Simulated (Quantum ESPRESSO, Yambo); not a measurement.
# CdTe (F-43m): G0W0 with Yambo, start to end, part 2 of 3

Aim: the G0W0 gap of CdTe (F-43m) on PBE, step by step.

Quantum ESPRESSO 7.5 and Yambo 5.3.0; PBE and many-body steps on it, plane waves. Known limits of the many-body steps: not at the basis limit; no spin-orbit coupling; coarse k mesh.

So far. Step 2 (Ground state): The gap is direct, at Γ. Step 3 (Bands along the symmetry lines): The gap is 0.770 eV, as in the run before at this level.

## Step 4: Empty states on the mesh, 4×4×4 mesh, 122 bands

Level of this step: DFT, PBE, plane waves, norm-conserving pseudopotentials (Quantum ESPRESSO).

The sums over transitions need many empty states on a uniform mesh; this step solves for them.

File pw.in:

```
&control
  calculation = 'nscf'
  prefix = 'x'
  outdir = 'o'
  pseudo_dir = 'pseudo'
/
&system
  ibrav = 0
  nat = 2
  ntyp = 2
  ecutwfc = 94.0
  nbnd = 122
  force_symmorphic = .true.
/
&electrons
  conv_thr = 1e-9
  electron_maxstep = 80
  diago_full_acc = .true.
  diago_thr_init = 5e-6
/
ATOMIC_SPECIES
  Cd 112.41 Cd.upf
  Te 127.6 Te.upf
CELL_PARAMETERS angstrom
  0.0000000000 3.2400000000 3.2400000000
  3.2400000000 0.0000000000 3.2400000000
  3.2400000000 3.2400000000 0.0000000000
ATOMIC_POSITIONS crystal
  Cd 0.0000000000 0.0000000000 0.0000000000
  Te 0.2500000000 0.2500000000 0.2500000000
K_POINTS automatic
  4 4 4 0 0 0
```

Run with:

```sh
OMP_NUM_THREADS=1 mpirun -n 8 pw.x -nk 4 -in pw.in > pw.out
```

The log of the run:

```text
[banner, memory and clock lines left out]
Program PWSCF v.7.5 starts

     Atomic positions and unit cell read from directory:
     o/x.save/

     Message from routine setup:
     using ibrav=0 with symmetry is DISCOURAGED, use correct ibrav instead

     bravais-lattice index     =            0
     lattice parameter (alat)  =       8.6588  a.u.
     unit-cell volume          =     459.0517 (a.u.)^3
     number of atoms/cell      =            2
     number of atomic types    =            2
     number of electrons       =        44.00
     number of Kohn-Sham states=          122
     kinetic-energy cutoff     =      94.0000  Ry
     charge density cutoff     =     376.0000  Ry
     Exchange-correlation= PBE
                           (   1   4   3   4   0   0   0)

     celldm(1)=   8.658823  celldm(2)=   0.000000  celldm(3)=   0.000000
     celldm(4)=   0.000000  celldm(5)=   0.000000  celldm(6)=   0.000000

     crystal axes: (cart. coord. in units of alat)
               a(1) = (   0.000000   0.707107   0.707107 )
               a(2) = (   0.707107   0.000000   0.707107 )
               a(3) = (   0.707107   0.707107   0.000000 )

     reciprocal axes: (cart. coord. in units 2 pi/alat)
               b(1) = ( -0.707107  0.707107  0.707107 )
               b(2) = (  0.707107 -0.707107  0.707107 )
               b(3) = (  0.707107  0.707107 -0.707107 )
     Pseudo is Norm-conserving + core correction, Zval = 20.0
     Generated using ONCVPSP code by D. R. Hamann
     Using radial grid of 1368 points,  6 beta functions with:
     Pseudo is Norm-conserving + core correction, Zval = 24.0
     Generated using ONCVPSP code by D. R. Hamann
     Using radial grid of 1294 points,  8 beta functions with:
     Cd               20.00   112.41000     Cd( 1.00)
     Te               24.00   127.60000     Te( 1.00)

     24 Sym. Ops. (no inversion) found

   Cartesian axes

     site n.     atom                  positions (alat units)
         1        Cd     tau(   1) = (   0.0000000   0.0000000   0.0000000  )
         2        Te     tau(   2) = (   0.3535534   0.3535534   0.3535534  )

     number of k points=     8
                       cart. coord. in units 2pi/alat
        k(    1) = (   0.0000000   0.0000000   0.0000000), wk =   0.0312500
        k(    2) = (   0.1767767   0.1767767  -0.1767767), wk =   0.2500000
        k(    3) = (  -0.3535534  -0.3535534   0.3535534), wk =   0.1250000
[...]
k(    7) = (  -0.7071068   0.0000000   0.0000000), wk =   0.0937500
        k(    8) = (  -0.7071068   0.3535534   0.0000000), wk =   0.1875000

     Dense  grid:    56833 G-vectors     FFT dimensions: (  54,  54,  54)

     The potential is recalculated from file :
     o/x.save/charge-density

     Starting wfcs are   23 randomized atomic wfcs +   99 random wfcs

     Band Structure Calculation

     End of band structure calculation

          k = 0.0000 0.0000 0.0000 (  7119 PWs)   bands (ev):

  -150.4559-100.4824-100.4824-100.4824 -93.9054 -54.9602 -54.9602 -54.9602
   -27.7572 -27.7572 -27.7572 -27.7493 -27.7493  -2.9059  -0.0114  -0.0114
    -0.0114   0.2488   0.2488   8.2696   8.2696   8.2696   9.0401  12.8896
    12.8896  12.8896  15.7323  17.7425  17.7425  18.3490  18.3490  18.3490
[...]
[... 4 further rows ...]
[...]
75.0650  75.0651

          k = 0.1768 0.1768-0.1768 (  7075 PWs)   bands (ev):

  -150.4559-100.4824-100.4824-100.4824 -93.9054 -54.9602 -54.9602 -54.9602
[...]
[... 4 further rows ...]
[...]
74.8974  75.7476

          k =-0.3536-0.3536 0.3536 (  7120 PWs)   bands (ev):

  -150.4559-100.4824-100.4824-100.4824 -93.9054 -54.9603 -54.9602 -54.9602
[...]
50.0998  50.9654  50.9654  51.3953  52.8916  52.8916  53.7707  54.0719
     [... 4 further rows ...]
    71.9145  72.0256  72.7539  72.7539  73.8694  74.2684  75.0743  75.3252
    75.3252  76.1338

          k = 0.3536 0.0000 0.0000 (  7059 PWs)   bands (ev):

     [... further k-points ...]

     highest occupied, lowest unoccupied level (ev):     8.2696    9.0401

     XML data file, pseudopotentials, collected wavefunctions
```

It took 15 s on 8 MPI ranks of Arm Neoverse V1, shared host; peak memory 0.69 GiB.

Numbers from this step:

```
gap                                                           : 0.7705 eV
k of the valence top                                          : 0, 0, 0
k of the conduction bottom                                    : 0, 0, 0
least direct gap                                              : 0.7705 eV
k points computed                                             : 8
lowest point of the top converged band, above the valence top : 65.9721 eV
```

On this mesh the gap is 0.770 eV.

## Step 5: Conversion and set-up

This step: Yambo 5.3.0; conversion and set-up on PBE, plane waves, norm-conserving pseudopotentials.

The states are converted to the many-body program's format and the q mesh is built.

Run with:

```sh
(cd o/x.save; p2y > p2y.log; mv SAVE ../..); yambo > setup.log
```

The log of the run:

```text
 Yambo, version 5.3.0

 [02] CORE Variables Setup
 =========================

  [02.01] Unit cells
  ==================

  Cell kind             :  FCC
  Atoms in the cell     :  Cd  Te
  number of Cd atoms    :  1
  number of Te atoms    :  1

  List of atomic masses
  Mass of Cd    :  112.4100
  Mass of Te    :  127.6000

  List of atomic coordinates    : [cc]
  Cd1       :  0.000000  0.000000  0.000000  order 1
  Te1       :  3.061356  3.061356  3.061356  order 2

  Alat factors          :  6.122713  6.122713  6.122713 [a.u.]
  Direct lattice volume :  459.0517 [a.u.]
  Direct lattice vectors:  A[ 1 ]  A[ 2 ]  A[ 3 ]
   A[ 1 ]:  0.000000  1.000000  1.000000  [iru]
   0.000000  6.122713  6.122713  [cc]
   A[ 2 ]:  1.000000  0.000000  1.000000  [iru]
   6.122713  0.000000  6.122713  [cc]
   A[ 3 ]:  1.000000  1.000000  0.000000  [iru]
   6.122713  6.122713  0.000000  [cc]

  Recip. lattice volume :  0.540354 [a.u.]
  Recip. lattice vectors:  B[ 1 ]  B[ 2 ]  B[ 3 ]
   B[ 1 ]: -0.500000  0.500000  0.500000  [iku]
  -0.513105  0.513105  0.513105  [cc]
   B[ 2 ]:  0.500000 -0.500000  0.500000  [iku]
   0.513105 -0.513105  0.513105  [cc]
   B[ 3 ]:  0.500000  0.500000 -0.500000  [iku]
   0.513105  0.513105 -0.513105  [cc]

  [02.02] Symmetries
  ==================

  Inversion symmetry    : yes
  Spatial inversion     : no
  Inversion index       :  25
  K-space Time-reversal : yes
  Magnetic symmetries   : no
  Time-reversal derived K-space symmetries:   25   48
  Group table correct   : yes
  Symmetries units      :  [cc]

   [S  1]:   1.0000      0.54281E-17  0.54281E-17  0.54281E-17   1.0000     -0.54281E-17 -0.54281E-17 -0.54281E-17   1.0000
   [S  2]:  -1.0000     -0.54281E-17  0.54281E-17 -0.54281E-17  -1.0000     -0.54281E-17  0.54281E-17  0.54281E-17   1.0000
   [S  3]:  -1.0000      0.54281E-17 -0.54281E-17 -0.54281E-17   1.0000      0.54281E-17  0.54281E-17 -0.54281E-17  -1.0000
[...]
[S  9]:  0.54281E-17   1.0000      0.54281E-17 -0.54281E-17  0.54281E-17   1.0000       1.0000     -0.54281E-17 -0.54281E-17
   [S 10]:  0.54281E-17  -1.0000     -0.54281E-17 -0.54281E-17 -0.54281E-17  -1.0000       1.0000      0.54281E-17  0.54281E-17
     [... 36 further rows ...]
   [S*47]:   1.0000      0.54281E-17 -0.54281E-17  0.54281E-17 -0.54281E-17  -1.0000     -0.54281E-17   1.0000      0.54281E-17
   [S*48]:   1.0000     -0.54281E-17  0.54281E-17  0.54281E-17  0.54281E-17   1.0000     -0.54281E-17  -1.0000     -0.54281E-17

  [02.03] Reciprocal space
  ========================

  nG shells         :   480
  nG charge         :   56833
  nG WFs            :   8335
  nC WFs            :   7120
  G-vecs. in first 48 shells:  [ Number ]
     1    9   15   27   51   59   65   89  113
    137   169   181   229   259   283   307   331   339
    387   411   459   531   537   561   609   645   701
[...]
1639  1687  1759
  ...
[...]
K/Q-points units:
  rlu = crystal or reduced units; cc = cartesian coordinates; iku = interal k-units

  K [1]          [rlu]:  0.000000  0.000000  0.000000
         WF components:   7119
  K [2]          [rlu]: -0.71308E-17 -0.71308E-17  0.25000
         WF components:   7075
  K [3]          [rlu]:  0.14262E-16  0.14262E-16 -0.50000
         WF components:   7120
  K [4]          [rlu]: -0.21313E-17  0.25000      0.25000
         WF components:   7059
  K [5]          [rlu]: -0.70720E-17  0.25000     -0.50000
         WF components:   7053
  [... 2 further k-points ...]
  K [8]          [rlu]:  0.250000 -0.500000 -0.250000
         WF components:   7060

  [02.05] Energies & Occupations
  ==============================

  [X] === General ===
  [X] Electronic Temperature                        :  0.000000  0.000000 [eV K]
  [X] Bosonic    Temperature                        :  0.000000  0.000000 [eV K]
  [X] Finite Temperature mode                       : no
  [X] El. density                                   :  0.64683E+24 [cm-3]
  [X] Fermi Level                                   :  8.269562 [eV]

  [X] === Gaps and Widths ===
  [X] Conduction Band Min                           :  0.770493 [eV]
  [X] Valence Band Max                              :  0.000000 [eV]
  [X] Filled Bands                                  :  22
  [X] Empty Bands                                   :   23  122
  [X] Direct Gap                                    :  0.770493 [eV]
  [X] Direct Gap localized at k                     :  1
  [X] Indirect Gap                                  :  0.770493 [eV]
  [X] Indirect Gap between kpts                     :  1  1
  [X] Last valence band width                       :  2.192419 [eV]
  [X] 1st conduction band width                     :  3.488558 [eV]

  E @ K [1]:  [eV]
  -158.7255 -108.7520 -108.7520 -108.7520 -102.1750  -63.2298  -63.2298  -63.2298
  -36.02678 -36.02678 -36.02678 -36.01889 -36.01889 -11.17550  -8.28099  -8.28099
   -8.28099     -8.02074     -8.02074    -0.343402E-8 -0.212383E-8   0.00000     0.770493      4.62005
[...]
occ @ K [1]
[...]
E @ K [2]:  [eV]
[...]
occ @ K [2]
[...]
E @ K [3]:  [eV]
[...]
occ @ K [3]
[...]
E @ K [4]:  [eV]
[...]
occ @ K [4]
[...]
E @ K [5]:  [eV]
[...]
occ @ K [5]
[...]
[... 2 further k-points ...]
  E @ K [8]:  [eV]
[...]
occ @ K [8]
[...]
0.000000  0.000000  0.000000  0.000000  0.000000  0.000000  0.000000  0.000000
   0.000000  0.000000  0.000000  0.000000  0.000000  0.000000  0.000000  0.000000

 [03] Transferred momenta grid and indexing
 ==========================================

 IBZ Q-points                                      :   8
 BZ  Q-points                                      :   64

 K/Q-points units:
 rlu = crystal or reduced units; cc = cartesian coordinates; iku = interal k-units

 Q [1]          [rlu]:  0.000000  0.000000  0.000000
 Q [2]          [rlu]: -0.71308E-17 -0.71308E-17  0.25000
 Q [3]          [rlu]:  0.14262E-16  0.14262E-16 -0.50000
[...]
Q [7]          [rlu]:  0.42627E-17 -0.50000     -0.50000
 Q [8]          [rlu]:  0.250000 -0.500000 -0.250000

  [03.01] X indexes
  =================

   [03.01.01] Sigma indexes
   ========================

 [06] Game Over & Game summary
```

(Continued in part 3 of 3.)

[Paths, hosts, dates, memory and timing lines, banners, echoed tables and standing remarks are left out of the program output.]

[Logs are printed without paths, hosts, clocks, repeated set-up lines and the standing remarks that a program may print on its own settings, such as how far it seeks lower states.]

[Runs of the session that timed out or met a known fault of the program may be left out.]

[Hosts, paths, dates, database ids (printed as entryN), source tags and the programs' standing remarks are cut or masked in the printed files.]
